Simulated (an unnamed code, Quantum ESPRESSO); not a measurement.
**MnPd: the Hubbard U worked by hand**

Given the printed responses of MnPd, obtain U by hand and check it against the program.

Program: the unnamed code. Level of theory: PBE, U by linear response; plane waves, U on orthogonalised atomic orbitals unless named otherwise, collinear spin, no spin–orbit coupling. Results are calculated unless marked as measured.

**1. Starting point**

Symmetry: P4/mmm, No. 123, tetragonal system. Conventional cell: a = 2.877 Å, b = 2.877 Å, c = 3.585 Å, α = 90.00°, β = 90.00°, γ = 90.00°. Mn has 8 Pd at 2.71 Å and 4 Mn at 2.88 Å nearest. Nearest to Pd lie 8 Mn at 2.71 Å and 4 Pd at 2.88 Å. Farther neighbours are not listed.

**2. The response run**

input.yaml

```yaml
crystal:
  lattice:
    - [2.877, 0.0, 0.0]
    - [0.0, 2.877, 0.0]
    - [0.0, 0.0, 3.585]
  atoms:
    - { symbol: Mn, position: [0.0, 0.0, 0.0], spin: 4.3 }
    - { symbol: Pd, position: [0.5, 0.5, 0.5] }
magnetization:
  spin_polarized: true
kpoints:
  mp_grid: { grid: [10, 10, 8] }
hamiltonian:
  xc: pbe
  hubbard:
    sites: [{ species: Mn, l: d, u_eff: linear-response }]
    projectors: ortho-atomic
    lr: { qmesh: [2, 2, 2] }
  pseudopotentials: { kind: nc, accuracy: standard }
scf:
  occupations: { method: fermi_dirac, width: 0.1 }
output:
  eigenvalues: true
basis:
  ecutwfc: 1142.88
```

The run is started by

```console
dft run input.yaml --threads 8 --pin off --max-ram 14336MiB --backend cpu --events-out ev --progress --plain --runs-dir out
```

Numbers of over 12 decimals in the logs are rounded to 6 here.

The log of the run:

```text
Warning: basis.ecutwfc = 1142.88 eV is below the records' recommended 1306.14654 eV, and the density's cutoff is lower with it unless basis.ecutrho_ratio is high enough to keep the records' density cutoff: compare with a run at a higher cutoff
Engine: dft, aarch64-unknown-linux-gnu
Pseudopotentials: kind: nc
[...]
k-point 1 ↑: bands = [... 13 lower, 13.5744, 14.0460, 15.0069, 16.1339, 16.1339, 16.3563, 20.1996, 28.1400, ... 2 higher]
  k-point 2 ↑: bands = [... 13 lower, 13.6270, 13.7952, 14.8316, 15.7719, 15.7719, 16.2838, 18.2858, 29.2606, ... 2 higher]
  k-point 104 ↓: bands = [... 13 lower, 17.4360, 18.1763, 18.1763, 21.1856, 22.0080, 25.6119, 25.6119, 25.9194, ... 2 higher]
Occupation matrices written to <dir>
[key lines of the parts left out:]
SCF converged after 11 iterations
Magnetization: 4.6811 μB (18.8406 up, 14.1594 down)
Free energy (F): -6650.148640 eV
Fermi energy:    17.946092 eV
```

The job ended after 65 s (8 threads of Arm Neoverse V2, shared host; peak memory 1.8 GiB).

The cell holds one Mn shell, so at each wavevector the bare response χ₀ and the screened one χ are single numbers (electrons per eV of shift):

| q (fractions) | weight | χ₀ | χ |
| --- | --- | --- | --- |
| 0 0 0 | 0.125 | -0.2926 | -0.1602 |
| 0 0 -0.5 | 0.125 | -0.5398 | -0.1799 |
| 0 -0.5 0 | 0.25 | -0.4898 | -0.184 |
| 0 -0.5 -0.5 | 0.25 | -0.5504 | -0.1906 |
| -0.5 -0.5 0 | 0.125 | -0.4251 | -0.1786 |
| -0.5 -0.5 -0.5 | 0.125 | -0.5317 | -0.2173 |

**3. U from the wavevectors**

In the supercell that the mesh stands for, the matrices χ₀ and χ are diagonal in q. The on-site element of χ₀⁻¹ − χ⁻¹ is then the weighted mean of 1/χ₀(q) − 1/χ(q):

| q | 1/χ₀ | 1/χ | difference (eV) | × weight |
| --- | --- | --- | --- | --- |
| 0 0 0 | -3.418 | -6.242 | 2.825 | 0.353 |
| 0 0 -0.5 | -1.853 | -5.559 | 3.706 | 0.463 |
| 0 -0.5 0 | -2.042 | -5.435 | 3.393 | 0.848 |
| 0 -0.5 -0.5 | -1.817 | -5.247 | 3.430 | 0.857 |
| -0.5 -0.5 0 | -2.352 | -5.599 | 3.247 | 0.406 |
| -0.5 -0.5 -0.5 | -1.881 | -4.602 | 2.721 | 0.340 |

The sum is U = 3.27 eV.

**4. Outcome**

* U by hand: 3.27 eV
* the program's plain matrix element: 3.27 eV
* the U that it reports: 3.31 eV

What this shows: The hand sum gives 3.27 eV against the program's plain element of 3.27 eV; it reports 3.31 eV, after a correction for the finite mesh. The point q = 0 alone, where all images are shifted together, would give 2.82 eV. Inverting the averaged responses instead, 1/⟨χ₀⟩ − 1/⟨χ⟩ = 3.32 eV, leaves out how a shift on one site moves its neighbours. U belongs to the state on which the response was measured and to the projectors (ortho-atomic); the state printed in the log is the closing SCF at the computed U.

[Logs and program files are shortened in this print: banners, set-up blocks, solver, clock and traceback lines can be left out without a mark of their own.]

[Logs are printed without paths, hosts, clocks, repeated set-up lines and the standing remarks that a program may print on its own settings, such as how far it seeks lower states.]

[Hosts, paths, dates, database ids (printed as entryN), source tags and the programs' standing remarks are cut or masked in the printed files.]

[Where a cell is said to come from a database of computed structures, the database is the Materials Project.]

[This study's Quantum ESPRESSO runs used version 7.5.]
